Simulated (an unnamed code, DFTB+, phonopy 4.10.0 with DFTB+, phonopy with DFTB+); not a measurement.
# CsHgBr3 (Pm-3m): a ladder of cost for phonons, part 2 of 4

Aim: how near do cheap force models come to DFT for the phonons of CsHgBr3 (Pm-3m)?

unnamed code; DFT LDA, scalar-relativistic, plane waves, PAW (first level; the others are named where they enter).

So far. Step 4 (Relaxing the cell and atoms): Little changed from the start: no atom moved by 0.005 Å and no cell edge by 0.1 %. Step 5 (Tight relaxation): The pressure is down to 0.007 GPa, small enough for phonons.

The database entry behind the starting cell is an old determination (1928), so it need not match the best structure at ambient conditions.

## 6. Reference phonons by linear response

Linear response needs no supercell and no finite shift, so it serves as the reference.

input.yaml

```yaml
crystal:
  lattice:
    - [5.4414487926, 0.0, 0.0]
    - [0.0, 5.4414487926, 0.0]
    - [0.0, 0.0, 5.4414487926]
  atoms:
    - { symbol: Cs, position: [0.0, 0.0, 0.0] }
    - { symbol: Hg, position: [0.5, 0.5, 0.5] }
    - { symbol: Br, position: [0.0, 0.5, 0.5] }
    - { symbol: Br, position: [0.5, 0.0, 0.5] }
    - { symbol: Br, position: [0.5, 0.5, 0.0] }
kpoints:
  mp_grid: { grid: [6, 6, 6] }
hamiltonian:
  xc: lda
scf:
  occupations: { method: methfessel_paxton, width: 0.15 }
output:
  eigenvalues: true
phonons:
  method: dfpt
  qmesh: [2, 2, 2]
  temperatures: { t_max: 1000, t_step: 50 }
  qpath:
    path:
      - [[0.0, 0.0, 0.0], [0.0, 0.5, 0.0], [0.5, 0.5, 0.0], [0.0, 0.0, 0.0], [0.5, 0.5, 0.5], [0.0, 0.5, 0.0]]
      - [[0.5, 0.5, 0.5], [0.5, 0.5, 0.0]]
    npoints: 12
```

Command:

```sh
> dft run input.yaml --threads 2 --pin off --max-ram 5120MiB --backend cpu --events-out ev --progress --plain --runs-dir out
```

Numbers of over 12 decimals in the logs are rounded to 6 here.

The log of the run:

```text
[...]
Crystal: 5 atoms, lattice volume = 161.118 Å³
Basis set: ecut = 420 eV, 3119 PW (Γ), exchange–correlation on 80×80×80 points (8 copies of the dense FFT grid, shifted against one another)
Bands: 30, of which v1, the nominal top of the filled ones, is band 25 counted from 1 (24 counted from 0)
Symmetry: 48 space group operations
k-points: 20 of 216
[...]
SCF iter   1: F=—  HF=-27113.906193 eV  |F-HF|=—  |Δ(HF+E_count)|=         —  Δρ=4.57e-3  dr2=2.03e-2  ethr=1.77e-3  ⟨swp⟩=8.1  Hψ=3011  notcnv=0
[...]
SCF iter   9: F=-27113.902008 eV  HF=-27113.902008 eV  |F-HF|=7.28e-12  |Δ(HF+E_count)|=  3.27e-11  S|Δr|=    0.00e0  Δρ=3.41e-8  dr2=5.16e-13  ethr=1.00e-12  ⟨swp⟩=11.4  Hψ=3555  notcnv=0
SCF 1 converged in 9 iterations: F = -27113.902008 eV  dr2 = 5.16e-13
[...]
SCF iter   9: F=-27113.902008 eV  HF=-27113.902008 eV  |F-HF|=0.00e0  |Δ(HF+E_count)|=  7.28e-12  S|Δr|=    0.00e0  Δρ=7.56e-8  dr2=5.32e-12  ethr=1.00e-12  ⟨swp⟩=3.4  Hψ=1248  notcnv=0
SCF 2 converged in 9 iterations: F = -27113.902008 eV  dr2 = 5.32e-12
phonons: the bands overlap, so this run is a metal and interpolates without the dipole-dipole term. If the crystal is really an insulator or semiconductor, its LO-TO splitting is missing
NSCF: frozen V_eff on 20 k-points
[...]
DFPT response loops at q = (0, 0, 0) (fractional): preconditioner auto → Kerker (q_TF=auto, 2.245 Å⁻¹) (partly filled bands, converged f_vac=0.026); β = 1.00, the filter's whole step (`scf.mixing.beta` (0.50) is not read by the response loops under this deck's `scf.mixing.preconditioner`; to damp them name `kerker` or `kerker_dos`, under which they read `scf.mixing.beta`, and type it under 1.00, their step now; both keys bind the ground state too); Broyden in place of MSR1
[...]
SCF converged after 9 iterations
[...]
Free energy (F): -27113.902008 eV
[...]
Internal energy: -27113.897916 eV  (E = F + TS)
E sigma→0 (E₀):  -27113.900985 eV
Entropy (-TS):   -0.004092 eV (-0.818 meV/atom)
Fermi energy:    4.914711 eV
[...]
--- Band table (eV; the first three rows and the last of 20) ---
  k-point 0: bands = [... 21 lower, 3.2789, 3.3072, 3.6216, 3.6216, 3.6216, 8.7920, 9.3990, 9.3990, ... 1 higher]
  k-point 1: bands = [... 21 lower, 3.2646, 3.2646, 3.5802, 3.5802, 4.5570, 9.1685, 9.6397, 9.7024, ... 1 higher]
  k-point 2: bands = [... 21 lower, 3.2674, 3.2674, 3.4726, 3.4726, 6.1904, 10.0011, 10.3343, 10.4209, ... 1 higher]
  k-point 19: bands = [... 21 lower, 4.0174, 4.0174, 4.9206, 4.9206, 9.0887, 9.0887, 9.0887, 10.2090, ... 1 higher]
--- Phonons (Γ-DFPT): 4 representative perturbations + reference (Σ response iterations 12) ---
  ASR residual: 3.346e-5 → 0.000e0 eV/Å²; symmetrization residual: 9.010e-6 eV/Å²
  ASR residual per site (eV/Å²): 2.49e-5 3.35e-5 2.00e-5 2.00e-5 2.00e-5
  Γ frequencies (cm⁻¹): 0.00 0.00 0.00 28.93 28.93 28.93 39.96 39.96 39.96 45.57 45.57 45.57 166.19 166.19 166.19
--- Phonons (arbitrary-q DFPT): 4 irreducible q on the 2×2×2 mesh ---
  q = [0.0000, 0.0000, 0.0000] (star 1, of the zone-centre solve; hermiticity 2.77e-6, symmetrization 1.98e-12): -0.00 0.00 0.00 28.93 28.93 28.93 39.96 39.96 39.96 45.57 45.57 45.57 166.19 166.19 166.19
  q = [0.0000, 0.0000, -0.5000] (star 3, 9 solved perturbations in 504 linear systems a pass and spin channel, the states on 64 of 216 k-point pairs; hermiticity 2.62e-6, symmetrization 6.88e-12): 25.35 25.35 28.73 28.73 40.89 40.89 44.29 45.33 45.77 45.77 58.07 96.21 139.03 167.17 167.17
[...]
sum rule: each row above includes the acoustic sum rule's correction from the zone centre's row sums; it moved no ω² by more than (0.26 cm⁻¹)²
  mesh force constants: q→R imaginary residual 3.85e-18; ASR residual 3.346e-5 → 0.000e0 eV/Å²; symmetrization residual 2.665e-15 eV/Å²
  interpolated dispersion: 74 rows × 15 modes
  density of states and harmonic sums: on the 12×12×12 q-mesh, interpolated from the force constants of a 2×2×2 supercell (no non-analytic term)
  largest difference from the sums on the solved wave vectors: F 3.51e-1 eV, S 4.39e-4 and C_V 8.98e-5 eV/K
  zero-point energy: 0.057784 eV/cell   skipped modes (ω ≤ 0): 79, of them read as no rigid motion or as one in doubt: 76 (7.263e-1 modes/cell left out, lowest -62.19 cm⁻¹)   left out of the sums: 4.85e-2 of the cell's modes: C_V's classical limit lies that fraction below 3 k_B per atom; for a crystal, a wire or a layer, F and S can be off by more, and a phonons.interpolated_qmesh denser along its periods is the remedy for the sampling
```

Wall time 3 min (2 threads of Intel Xeon 6975P-C (Granite Rapids), shared host); peak memory 1.2 GiB; 6 min of CPU time.

Numbers from this step:

```yaml
sum_rule_residual_before_enforcement: 3.35e-5 eV/Å²
lowest_frequency_on_the_path: -62.19 cm⁻¹
share_of_modes_beyond_3i_cm_minus1_on_the_dense_interpolated_mesh: 0.0473
highest_optical_zone_centre_mode_no_lo_to_term: 166.2 cm⁻¹
lowest_optical_zone_centre_mode: 28.93 cm⁻¹
lowest_mode_on_the_q_mesh_acoustic_ones_at_the_zone_centre_apart: -62.19 cm⁻¹
```

Frequencies (cm⁻¹) at each irreducible wavevector; negative means imaginary. Frequencies by wavevector:

| q (fractions) | star | mode 1 | mode 2 | mode 3 | mode 4 | mode 13 | mode 14 | mode 15 |
| --- | --- | --- | --- | --- | --- | --- | --- | --- |
| 0 0 0 | 1 | 0 | 0 | 0 | 28.93 | 166.2 | 166.2 | 166.2 |
| 0 0 -0.5 | 3 | 25.35 | 25.35 | 28.73 | 28.73 | 139 | 167.2 | 167.2 |
| 0 -0.5 -0.5 | 3 | -60.27 | -11.54 | 31.55 | 34.25 | 96.99 | 164.8 | 168.2 |
| -0.5 -0.5 -0.5 | 1 | -62.19 | -62.19 | -15.45 | -15.45 | 97.57 | 97.57 | 179.6 |

No LO-TO term; unit eigenvectors of the mass-weighted matrix. Modes at Γ, with each element's share of the kinetic energy:

| mode | frequency (cm⁻¹) | symmetry | Cs % | Hg % | Br % |
| --- | --- | --- | --- | --- | --- |
| 1 | 0.0 | T1u | 23 | 35 | 42 |
| 2 | 0.0 | T1u | 23 | 35 | 42 |
| 3 | 0.0 | T1u | 23 | 35 | 42 |
| 4 | 28.9 | T1u | 35 | 45 | 20 |
| 5 | 28.9 | T1u | 35 | 45 | 20 |
| 6 | 28.9 | T1u | 35 | 45 | 20 |
| 7 | 40.0 | T2u | 0 | 0 | 100 |
| 8 | 40.0 | T2u | 0 | 0 | 100 |
| 9 | 40.0 | T2u | 0 | 0 | 100 |
| 10 | 45.6 | T1u | 42 | 3 | 55 |
| 11 | 45.6 | T1u | 42 | 3 | 55 |
| 12 | 45.6 | T1u | 42 | 3 | 55 |
| 13 | 166.2 | T1u | 0 | 17 | 83 |
| 14 | 166.2 | T1u | 0 | 17 | 83 |
| 15 | 166.2 | T1u | 0 | 17 | 83 |

Displacements in mode 6 (28.9 cm⁻¹), the largest set to 1:
```
Cs1 -0.11 -1.00  0.65
Hg2  0.10  0.92 -0.60
Br3  0.06 -0.58  0.38
Br4 -0.06  0.52  0.38
Br5 -0.06 -0.58 -0.34
```

Displacements in mode 15 (166.2 cm⁻¹), the largest set to 1:
```
Cs1  0.00  0.01  0.00
Hg2  0.00 -0.29 -0.20
Br3  0.00 -0.14 -0.10
Br4  0.00  1.00 -0.10
Br5  0.00 -0.14  0.70
```

The lowest mode on the 2×2×2 mesh, acoustic ones at Γ apart, is imaginary, 62i cm⁻¹.

## 7. Forces on displaced supercells, DFTB+ GFN1-xTB

Moving one atom of a 2×2×2 supercell by 0.03 Å and reading all forces gives a row of force constants; symmetry keeps the number of cells small. Extended tight binding keeps a minimal basis and fitted matrix elements, to save cost against DFT; its parameters were fitted to molecules.

This step: GFN1-xTB tight binding, periodic (DFTB+ 25.1).

forces.py

```python
import os
import numpy as np
from ase.io import read, write
from ase.units import Rydberg
from ase.calculators.dftb import Dftb
from glob import glob

def calculator(label):
    return Dftb(label=label, directory=label, kpts={'size': (3, 3, 3), 'gamma': True}, Hamiltonian_='xTB', Hamiltonian_Method='GFN1-xTB', Hamiltonian_SCCTolerance=1e-8, Hamiltonian_MaxSCCIterations=200, Hamiltonian_Filling='Fermi { Temperature [K] = 1160 }', Hamiltonian_Mixer='Broyden { MixingParameter = 0.1 }')

forces = []
for name in sorted(glob('POSCAR-*')):
    atoms = read(name, format='vasp')
    atoms.calc = calculator(name.replace('POSCAR', 'disp'))
    forces.append(atoms.get_forces())
    print(name, 'energy', round(atoms.get_potential_energy(), 6), 'eV  largest force', round(float(abs(forces[-1]).max()), 5), 'eV/A', flush=True)
np.save('forces.npy', np.array(forces))
```

POSCAR

```
Cs Hg Br
 1.0000000000000000
     5.4414487926000001    0.0000000000000000    0.0000000000000000
     0.0000000000000000    5.4414487926000001    0.0000000000000000
     0.0000000000000000    0.0000000000000000    5.4414487926000001
 Cs  Hg  Br 
   1   1   3
Direct
  0.0000000000000000  0.0000000000000000  0.0000000000000000
  0.5000000000000000  0.5000000000000000  0.5000000000000000
  0.0000000000000000  0.5000000000000000  0.5000000000000000
  0.5000000000000000  0.0000000000000000  0.5000000000000000
  0.5000000000000000  0.5000000000000000  0.0000000000000000
```

displace.py

```python
import phonopy
from phonopy.interface.calculator import read_crystal_structure, write_supercells_with_displacements
cell, info = read_crystal_structure('POSCAR', interface_mode='vasp')
ph = phonopy.Phonopy(cell, supercell_matrix=[2, 2, 2], primitive_matrix='P')
ph.generate_displacements(distance=0.03)
write_supercells_with_displacements('vasp', ph.supercell, ph.supercells_with_displacements)
ph.save('phonopy_disp.yaml')
print(len(ph.supercells_with_displacements), 'displaced supercells of', len(ph.supercell), 'atoms')
```

Command:

```sh
> python displace.py
> OMP_NUM_THREADS=2 python forces.py
```

The log of the run:

```text
POSCAR-001 energy -2856.488817 eV  largest force 0.02175 eV/A
POSCAR-002 energy -2856.487488 eV  largest force 0.1111 eV/A
POSCAR-003 energy -2856.487822 eV  largest force 0.11069 eV/A
```

The largest force components lie between 0.022 and 0.11 eV/Å.

## 8. From forces to phonons, DFTB+ GFN1-xTB

Forces over shifts give the constants, symmetry fills in the rest, and the drift of the forces is removed so that the acoustic modes vanish at Γ. Only wavevectors that fit the supercell are exact.

phonons.py

```python
import numpy as np
import phonopy

ph = phonopy.load('phonopy_disp.yaml', produce_fc=False, is_nac=False)
f = np.load('forces.npy')
ph.forces = f - f.mean(axis=1, keepdims=True)
ph.produce_force_constants()
ph.symmetrize_force_constants()
ph.run_mesh([2, 2, 2], is_gamma_center=True)
m = ph.get_mesh_dict()
for q, w, x in zip(m['qpoints'], m['weights'], m['frequencies']):
    print('q', np.round(q, 4), 'weight', w, 'THz', np.round(x, 3))
ph.run_mesh([15, 15, 15], is_gamma_center=True)
ph.run_thermal_properties(temperatures=[100, 300], cutoff_frequency=0.05)
for t, F, S, C in zip(*ph.thermal_properties.thermal_properties):
    print(f'T {t:.0f} K  F {F:.3f} kJ/mol  S {S:.3f} J/K/mol  Cv {C:.3f} J/K/mol')
```

Command:

```sh
> python phonons.py
```

The log of the run:

```text
<dir> DeprecationWarning: get_mesh_dict() is deprecated. Use the mesh property to access the Mesh result object; its qpoints, weights, frequencies, eigenvectors, and group_velocities attributes replace the dict keys.
  m = ph.get_mesh_dict()
q [0. 0. 0.] weight 1 THz [-0.    -0.     0.     0.568  0.568  0.568  1.306  1.306  1.306  1.463
  1.463  1.463  4.278  4.278  4.278]
q [-0.5  0.   0. ] weight 3 THz [0.716 0.716 0.845 0.845 1.203 1.203 1.295 1.375 1.571 1.571 1.628 2.343
 4.28  4.28  4.429]
q [-0.5 -0.5  0. ] weight 3 THz [-0.907  0.948  1.082  1.11   1.11   1.423  1.423  1.557  1.557  2.22
  2.446  2.446  3.357  4.277  4.582]
q [-0.5 -0.5 -0.5] weight 1 THz [-0.905 -0.905 -0.905  1.079  1.079  1.079  2.26   2.26   2.26   2.485
  2.485  2.485  3.35   3.35   4.646]
T 100 K  F -2.312 kJ/mol  S 154.210 J/K/mol  Cv 108.452 J/K/mol
T 300 K  F -47.848 kJ/mol  S 280.109 J/K/mol  Cv 117.882 J/K/mol
```

Worked out from the results:

```
share of modes beyond 3i cm⁻¹ on the dense interpolated mesh       : 0.0469
lowest frequency on the path                                       : -30.24 cm⁻¹
highest optical zone-centre mode (no LO-TO term)                   : 142.7 cm⁻¹
lowest optical zone-centre mode                                    : 18.94 cm⁻¹
lowest mode on the q mesh (acoustic ones at the zone centre apart) : -30.24 cm⁻¹
```

No LO-TO term; unit eigenvectors of the mass-weighted matrix. The modes at Γ (shares of kinetic energy by element, %):

| mode | frequency (cm⁻¹) | symmetry | Cs % | Hg % | Br % |
| --- | --- | --- | --- | --- | --- |
| 1 | 0.0 | T1u | 23 | 35 | 42 |
| 2 | 0.0 | T1u | 23 | 35 | 42 |
| 3 | 0.0 | T1u | 23 | 35 | 42 |
| 4 | 18.9 | T1u | 27 | 48 | 24 |
| 5 | 18.9 | T1u | 27 | 48 | 24 |
| 6 | 18.9 | T1u | 27 | 48 | 24 |
| 7 | 43.6 | T2u | 0 | 0 | 100 |
| 8 | 43.6 | T2u | 0 | 0 | 100 |
| 9 | 43.6 | T2u | 0 | 0 | 100 |
| 10 | 48.8 | T1u | 50 | 1 | 49 |
| 11 | 48.8 | T1u | 50 | 1 | 49 |
| 12 | 48.8 | T1u | 50 | 1 | 49 |
| 13 | 142.7 | T1u | 0 | 15 | 85 |
| 14 | 142.7 | T1u | 0 | 15 | 85 |
| 15 | 142.7 | T1u | 0 | 15 | 85 |

Displacements in mode 5 (18.9 cm⁻¹), the largest set to 1:
```
Cs1 -0.20 -0.92  0.55
Hg2  0.21  1.00 -0.59
Br3  0.10 -0.72  0.43
Br4 -0.15  0.47  0.43
Br5 -0.15 -0.72 -0.28
```

Displacements in mode 15 (142.7 cm⁻¹), the largest set to 1:
```
Cs1  0.00  0.01  0.01
Hg2  0.00 -0.27 -0.23
Br3  0.00 -0.17 -0.14
Br4  0.00  1.00 -0.14
Br5  0.00 -0.17  0.85
```

Frequencies (cm⁻¹) at each irreducible wavevector; negative means imaginary. Frequencies by wavevector:

| q (fractions) | star | mode 1 | mode 2 | mode 3 | mode 4 | mode 13 | mode 14 | mode 15 |
| --- | --- | --- | --- | --- | --- | --- | --- | --- |
| 0 0 0 | 1 | 0 | 0 | 0 | 18.94 | 142.7 | 142.7 | 142.7 |
| -0.5 0 0 | 3 | 23.89 | 23.89 | 28.19 | 28.19 | 142.8 | 142.8 | 147.8 |
| -0.5 -0.5 0 | 3 | -30.24 | 31.63 | 36.1 | 37.04 | 112 | 142.7 | 152.8 |
| -0.5 -0.5 -0.5 | 1 | -30.19 | -30.19 | -30.19 | 36 | 111.8 | 111.8 | 155 |

Phonopy, no LO-TO term. Phonon branches along the path, in cm⁻¹:

| point | branch 1 | branch 2 | branch 3 | branch 4 | branch 12 | branch 13 | branch 14 | branch 15 |
| --- | --- | --- | --- | --- | --- | --- | --- | --- |
| Γ | 0 | 0 | 0 | 19 | 49 | 143 | 143 | 143 |
| halfway | 16 | 16 | 23 | 23 | 56 | 143 | 143 | 145 |
| X | 24 | 24 | 28 | 28 | 78 | 143 | 143 | 148 |
| halfway | -8 | 28 | 32 | 37 | 80 | 127 | 143 | 153 |
| M | -30 | 32 | 36 | 37 | 82 | 112 | 143 | 153 |
| halfway | 14 | 23 | 27 | 36 | 63 | 134 | 143 | 151 |
| Γ | 0 | 0 | 0 | 19 | 49 | 143 | 143 | 143 |
| halfway | 17 | 17 | 23 | 37 | 63 | 133 | 133 | 154 |
| R | -30 | -30 | -30 | 36 | 83 | 112 | 112 | 155 |
| halfway | -9 | 9 | 23 | 36 | 81 | 123 | 132 | 156 |
| X | 24 | 24 | 28 | 28 | 78 | 143 | 143 | 148 |
| jump to R | -30 | -30 | -30 | 36 | 83 | 112 | 112 | 155 |
| halfway | -30 | 8 | 8 | 36 | 82 | 112 | 128 | 156 |
| M | -30 | 32 | 36 | 37 | 82 | 112 | 143 | 153 |

The phonon density of states has structure finer than the step of the table below, so its rows give means over 5 cm⁻¹, whole bins alone (the curve runs from -39.2 to 171 cm⁻¹). Peaks (cm⁻¹: height): Br -24.7: 0.0411, -8.9: 0.0311, 42.6: 0.149, 141.6: 0.117, 153.4: 0.117; Cs 37.3: 0.267; Hg 30.7: 0.0592, 47.9: 0.0625, 61.1: 0.0793, 72.9: 0.0888, 79.5: 0.0900, 141.6: 0.0192.

Phonopy on the run's constants, 11x11x11 mesh, Gaussian sigma 2.0 cm-1. The phonon density of states by wavenumber; means over each step; values in 1/cm⁻¹/cell:

| wavenumber (cm⁻¹) | Br | Cs | Hg |
| --- | --- | --- | --- |
| -35 | 0.00108 | 1.5e-6 | 0 |
| -30 | 0.0174 | 4.1e-5 | 0 |
| -25 | 0.0354 | 2.6e-4 | 0 |
| -20 | 0.0221 | 3.1e-4 | 0 |
| -15 | 0.0161 | 6.0e-4 | 1.9e-6 |
| -10 | 0.0281 | 0.00124 | 1.4e-5 |
| -5 | 0.0162 | 9.1e-4 | 3.1e-5 |
| 0 | 0.00154 | 1.6e-4 | 1.4e-4 |
| 5 | 0.0104 | 7.9e-4 | 6.2e-4 |
| 10 | 0.0155 | 0.00330 | 0.00177 |
| 15 | 0.0303 | 0.0140 | 0.00460 |
| 20 | 0.0633 | 0.0279 | 0.0128 |
| 25 | 0.0635 | 0.0352 | 0.0283 |
| 30 | 0.0548 | 0.0516 | 0.0528 |
| 35 | 0.0746 | 0.179 | 0.0353 |
| 40 | 0.118 | 0.164 | 0.0188 |
| 45 | 0.129 | 0.0437 | 0.0444 |
| 50 | 0.112 | 0.0385 | 0.0377 |
| 55 | 0.102 | 0.0175 | 0.00843 |
| 60 | 0.104 | 0.00938 | 0.0587 |
| 65 | 0.0991 | 0.00514 | 0.0306 |
| 70 | 0.0927 | 0.00317 | 0.0399 |
| 75 | 0.0465 | 0.00212 | 0.0728 |
| 80 | 0.00310 | 9.5e-4 | 0.0780 |
| 85 | 2.4e-4 | 1.9e-4 | 0.0175 |
| 90 | 1.3e-6 | 0 | 6.5e-5 |
| 95 | 0 | 0 | 0 |
| 100 | 0 | 0 | 0 |
| 105 | 7.2e-5 | 0 | 2.5e-6 |
| 110 | 0.00666 | 0 | 1.8e-4 |
| 115 | 0.0252 | 0 | 0.00131 |
| 120 | 0.0327 | 0 | 0.00292 |
| 125 | 0.0392 | 0 | 0.00444 |
| 130 | 0.0445 | 1.7e-6 | 0.00576 |
| 135 | 0.0633 | 4.8e-6 | 0.00910 |
| 140 | 0.101 | 9.9e-6 | 0.0162 |
| 145 | 0.0573 | 1.0e-5 | 0.00864 |
| 150 | 0.0662 | 2.2e-5 | 0.00423 |
| 155 | 0.0951 | 2.4e-5 | 0.00390 |
| 160 | 0.0118 | 1.2e-6 | 4.0e-4 |
| 165 | 3.7e-5 | 0 | 6.0e-7 |

The thermal lines of the log leave the imaginary modes out and are not taken as results.

The highest mode goes from 184 cm⁻¹ in the first level to 156 cm⁻¹ in the same cell, which was relaxed with LDA and not with GFN1-xTB.

## 9. The two compared: unnamed-code LDA and DFTB+ GFN1-xTB

Modes are matched by rank at each shared wavevector, so modes of unlike symmetry can be paired where their order differs.

Numbers from this step:

```
root-mean-square difference             : 19.35 cm⁻¹
largest difference                      : 51.45 cm⁻¹
root-mean-square difference on the path : 16 cm⁻¹
largest difference on the path          : 51.5 cm⁻¹
```

The 12 of 57 modes that differ most. Frequencies side by side:

| q (reciprocal lattice) | mode | unnamed-code LDA (cm⁻¹) | DFTB+ GFN1-xTB (cm⁻¹) |
| --- | --- | --- | --- |
| 0 0 0 | 13 | 166.2 | 142.7 |
| 0 0 -0.5 | 14 | 167.2 | 142.8 |
| 0 -0.5 -0.5 | 1 | -60.27 | -30.24 |
| 0 -0.5 -0.5 | 2 | -11.54 | 31.63 |
| 0 -0.5 -0.5 | 10 | 46.95 | 74.06 |
| -0.5 -0.5 -0.5 | 1 | -62.19 | -30.19 |
| -0.5 -0.5 -0.5 | 2 | -62.19 | -30.19 |
| -0.5 -0.5 -0.5 | 4 | -15.45 | 36 |
| -0.5 -0.5 -0.5 | 5 | -15.45 | 36 |
| -0.5 -0.5 -0.5 | 7 | 36.58 | 75.38 |
| -0.5 -0.5 -0.5 | 8 | 36.58 | 75.38 |
| -0.5 -0.5 -0.5 | 15 | 179.6 | 155 |

Lines: unnamed-code LDA. Phonon branches along the path, in cm⁻¹:

| point | branch 1 | branch 2 | branch 3 | branch 4 | branch 12 | branch 13 | branch 14 | branch 15 |
| --- | --- | --- | --- | --- | --- | --- | --- | --- |
| Γ | 0 | 0 | 0 | 29 | 46 | 166 | 166 | 166 |
| halfway | 16 | 16 | 30 | 30 | 66 | 156 | 167 | 167 |
| X | 25 | 25 | 29 | 29 | 96 | 139 | 167 | 167 |
| halfway | 12 | 20 | 29 | 31 | 97 | 102 | 168 | 170 |
| M | -60 | -12 | 32 | 34 | 97 | 97 | 165 | 168 |
| halfway | -4 | 23 | 31 | 33 | 70 | 131 | 167 | 171 |
| Γ | 0 | 0 | 0 | 29 | 46 | 166 | 166 | 166 |
| halfway | 12 | 12 | 26 | 36 | 74 | 129 | 129 | 184 |
| R | -62 | -62 | -16 | -16 | 98 | 98 | 98 | 180 |
| halfway | -10 | 17 | 22 | 24 | 94 | 97 | 128 | 184 |
| X | 25 | 25 | 29 | 29 | 96 | 139 | 167 | 167 |
| R | -62 | -62 | -16 | -16 | 98 | 98 | 98 | 180 |
| halfway | -61 | -14 | 22 | 22 | 97 | 97 | 112 | 182 |
| M | -60 | -12 | 32 | 34 | 97 | 97 | 165 | 168 |

The same for DFTB+ GFN1-xTB:

| point | branch 1 | branch 2 | branch 3 | branch 4 | branch 12 | branch 13 | branch 14 | branch 15 |
| --- | --- | --- | --- | --- | --- | --- | --- | --- |
| Γ | 0 | 0 | 0 | 19 | 49 | 143 | 143 | 143 |
| X | 24 | 24 | 28 | 28 | 78 | 143 | 143 | 148 |
| M | -30 | 32 | 36 | 37 | 82 | 112 | 143 | 153 |
| Γ | 0 | 0 | 0 | 19 | 49 | 143 | 143 | 143 |
| R | -30 | -30 | -30 | 36 | 83 | 112 | 112 | 155 |
| X | 24 | 24 | 28 | 28 | 78 | 143 | 143 | 148 |
| R | -30 | -30 | -30 | 36 | 83 | 112 | 112 | 155 |
| M | -30 | 32 | 36 | 37 | 82 | 112 | 143 | 153 |

Differences on the mesh leave out the acoustic modes at Γ and count each listed wavevector once.

The largest difference on the solved modes is 51.5 cm⁻¹, 28 % of the first level's highest frequency, between 15i and 36 cm⁻¹ as paired by rank.

[end of part 2 of 4]

[Host names and launcher messages were left out of these logs when they were recorded.]

[Logs are printed without paths, hosts, clocks, repeated set-up lines and the standing remarks that a program may print on its own settings, such as how far it seeks lower states.]

[Hosts, paths, dates, database ids (printed as entryN), source tags and the programs' standing remarks are cut or masked in the printed files.]
